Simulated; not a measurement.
## Moving the knobs of a GW run on Cs2SnBr6 (Fm-3m)

A base run on Cs2SnBr6 (Fm-3m), then changed inputs.

Method: G0W0 on LDA, plane waves, PAW.

Report form: the programs' logs are mostly left out.

**1. Starting point**

It takes space group Fm-3m (No. 225, cubic). The conventional cell has a = 10.827 Å, b = 10.827 Å, c = 10.827 Å, α = 90.00°, β = 90.00°, γ = 90.00°. Nearest to Cs lie 12 Br at 3.83 Å. Nearest to Sn lie 6 Br at 2.61 Å. Nearest to Br lie 1 Sn at 2.61 Å and 4 Cs at 3.83 Å. Farther neighbours and most contacts between anions are not listed.

Geometry: measured lattice cell, ions relaxed with LDA; the structure entry is the Materials Project's. The runs that relaxed it are not among those shown. Spin-orbit coupling is left out unless a step names it. The default PAW set here is soft_2. Its files were made with PBE.

**2. The base run: 2×2×2 mesh, 946 empty bands, screening to 120 eV**

Now the one-shot GW correction: screening in the RPA, then the self-energy of the levels asked for.

input.yaml reads:

```yaml
crystal:
  lattice:
    - [0.0, 5.41325, 5.41325]
    - [5.41325, 0.0, 5.41325]
    - [5.41325, 5.41325, 0.0]
  atoms:
    - { symbol: Cs, position: [0.75, 0.75, 0.75] }
    - { symbol: Cs, position: [0.25, 0.25, 0.25] }
    - { symbol: Sn, position: [0.0, 0.0, 0.0] }
    - { symbol: Br, position: [0.2414846498, 0.2414846498, 0.7585153502] }
    - { symbol: Br, position: [0.7585153502, 0.7585153502, 0.2414846498] }
    - { symbol: Br, position: [0.7585153502, 0.2414846498, 0.2414846498] }
    - { symbol: Br, position: [0.2414846498, 0.7585153502, 0.2414846498] }
    - { symbol: Br, position: [0.2414846498, 0.7585153502, 0.7585153502] }
    - { symbol: Br, position: [0.7585153502, 0.2414846498, 0.7585153502] }
kpoints:
  mp_grid: { grid: [2, 2, 2] }
hamiltonian:
  xc: lda
scf:
  occupations: { method: fixed }
gw:
  n_empty_bands: 946
  ecut_chi: 120.0
  qp_bands: [v3, c3]
  qp_kpoints: band_edges
  screening: { model: contour_deformation }
```

Started as:

```
dft run input.yaml --threads 24 --pin off --max-ram 82944MiB --backend cuda --events-out ev --progress --plain --runs-dir out --devices 1 --max-vram 78GiB
```

Run time: 3.9 s. Hardware: 1 × NVIDIA GB200 (shared by 2 runs) with 24 threads of Arm Neoverse V2, shared host; peak memory 2 GiB.

Numbers from this step:

```yaml
bands_summed: 983
rpa_eps_infinity_on_this_mesh_eigenvalues: 4.100, 4.100, 4.100
plane_waves_in_the_screening_matrix: 941
q_points_in_the_mesh: 8
g0w0_gap_on_the_mesh: 3.052 eV
k_of_the_valence_top: 0, 0, 0
k_of_the_conduction_bottom: 0, 0, 0
starting_gap_on_the_mesh: 1.197 eV
z_at_the_valence_top: 0.7501
z_at_the_conduction_bottom: 0.7808
least_direct_g0w0_gap_on_the_computed_points: 3.052 eV
```

The gap on the mesh goes from 1.20 eV to 3.05 eV, a correction of +1.85 eV. Between the two edge states, bare exchange in place of the xc potential would open the gap by 7.43 eV, and correlation takes back 5.57 eV.

**3. Variant: larger pair-density box**

input.yaml: that of step 2 with these lines changed.

```diff
@@ -22,4 +22,4 @@
 gw:
-  n_empty_bands: 946
-  ecut_chi: 120.0
+  n_empty_bands: 720
+  ecut_chi: 100
   qp_bands: [v3, c3]
@@ -27 +27,2 @@
   screening: { model: contour_deformation }
+  ecutfock_ratio: 2
```

Elapsed: 3.4 s, on 1 × NVIDIA GB200 (shared by 2 runs) with 24 threads; peak memory 1.8 GiB.

The G0W0 gap on the mesh is 3.040 eV.

Against the base:

```csv
setting,base,variant
empty bands,946,720
screening cutoff (eV),120.0,100
ecutfock ratio,-,2
```

```
                                    quantity  variant   base
                    starting gap on the mesh    1.197  1.197
                        G0W0 gap on the mesh    3.040  3.052
least direct G0W0 gap on the computed points    3.040  3.052
                        Z at the valence top    0.751  0.750
                  Z at the conduction bottom    0.781  0.781
```

**4. Variant: wavefunction cutoff**

input.yaml: that of step 3 with these lines changed.

```diff
@@ -27,2 +27,3 @@
   screening: { model: contour_deformation }
-  ecutfock_ratio: 2
+basis:
+  ecutwfc: 600
```

It took 4 s on 1 × NVIDIA GB200 (shared by 2 runs) with 24 threads; peak memory 2 GiB; 10 s of CPU time.

The G0W0 gap on the mesh is 3.041 eV.

Against the base:

```
              setting   base  variant
          empty bands    946      720
screening cutoff (eV)  120.0      100
         typed cutoff      -      600
```

| quantity | variant | base |
| --- | --- | --- |
| starting gap on the mesh | 1.197 | 1.197 |
| G0W0 gap on the mesh | 3.041 | 3.052 |
| least direct G0W0 gap on the computed points | 3.041 | 3.052 |
| Z at the valence top | 0.751 | 0.750 |
| Z at the conduction bottom | 0.781 | 0.781 |

**5. What came out**

```json
{
  "base": "3.05 eV, 3.9 s",
  "larger pair-density box": "3.04 eV, 3.4 s",
  "wavefunction cutoff": "3.04 eV, 4 s"
}
```

Larger pair-density box: the gap moves by −0.01 eV. The variant differs from the base in empty bands, screening cutoff and ecutfock ratio together, so the change can't be laid to one of them. Wavefunction cutoff: the gap moves by −0.01 eV (the plane-wave cutoff goes from 420 to 600 eV). The variant differs from the base in empty bands, screening cutoff and typed cutoff together, so the change can't be laid to one of them. All runs here use a coarse mesh and modest cutoffs; they test settings and are not final values. The 2×2×2 mesh is coarse for this cell (its supercell is 15 Å along the shortest edge). The RPA ε∞ on it, from the LDA start, is 4.10; such meshes misread the long-range screening, most where the gap is narrow. The many-body steps are scalar-relativistic: spin-orbit coupling is not in them.

[Paths, hosts, dates, memory and timing lines, banners, echoed tables and standing remarks are left out of the program output.]

[Logs are printed without paths, hosts, clocks, repeated set-up lines and the standing remarks that a program may print on its own settings, such as how far it seeks lower states.]

[Runs of the session that timed out or met a known fault of the program may be left out.]

[Cells called generated may have been cut or substituted from an entry of the Crystallography Open Database or the Materials Project.]

[Hosts, paths, dates, database ids (printed as entryN), source tags and the programs' standing remarks are cut or masked in the printed files.]
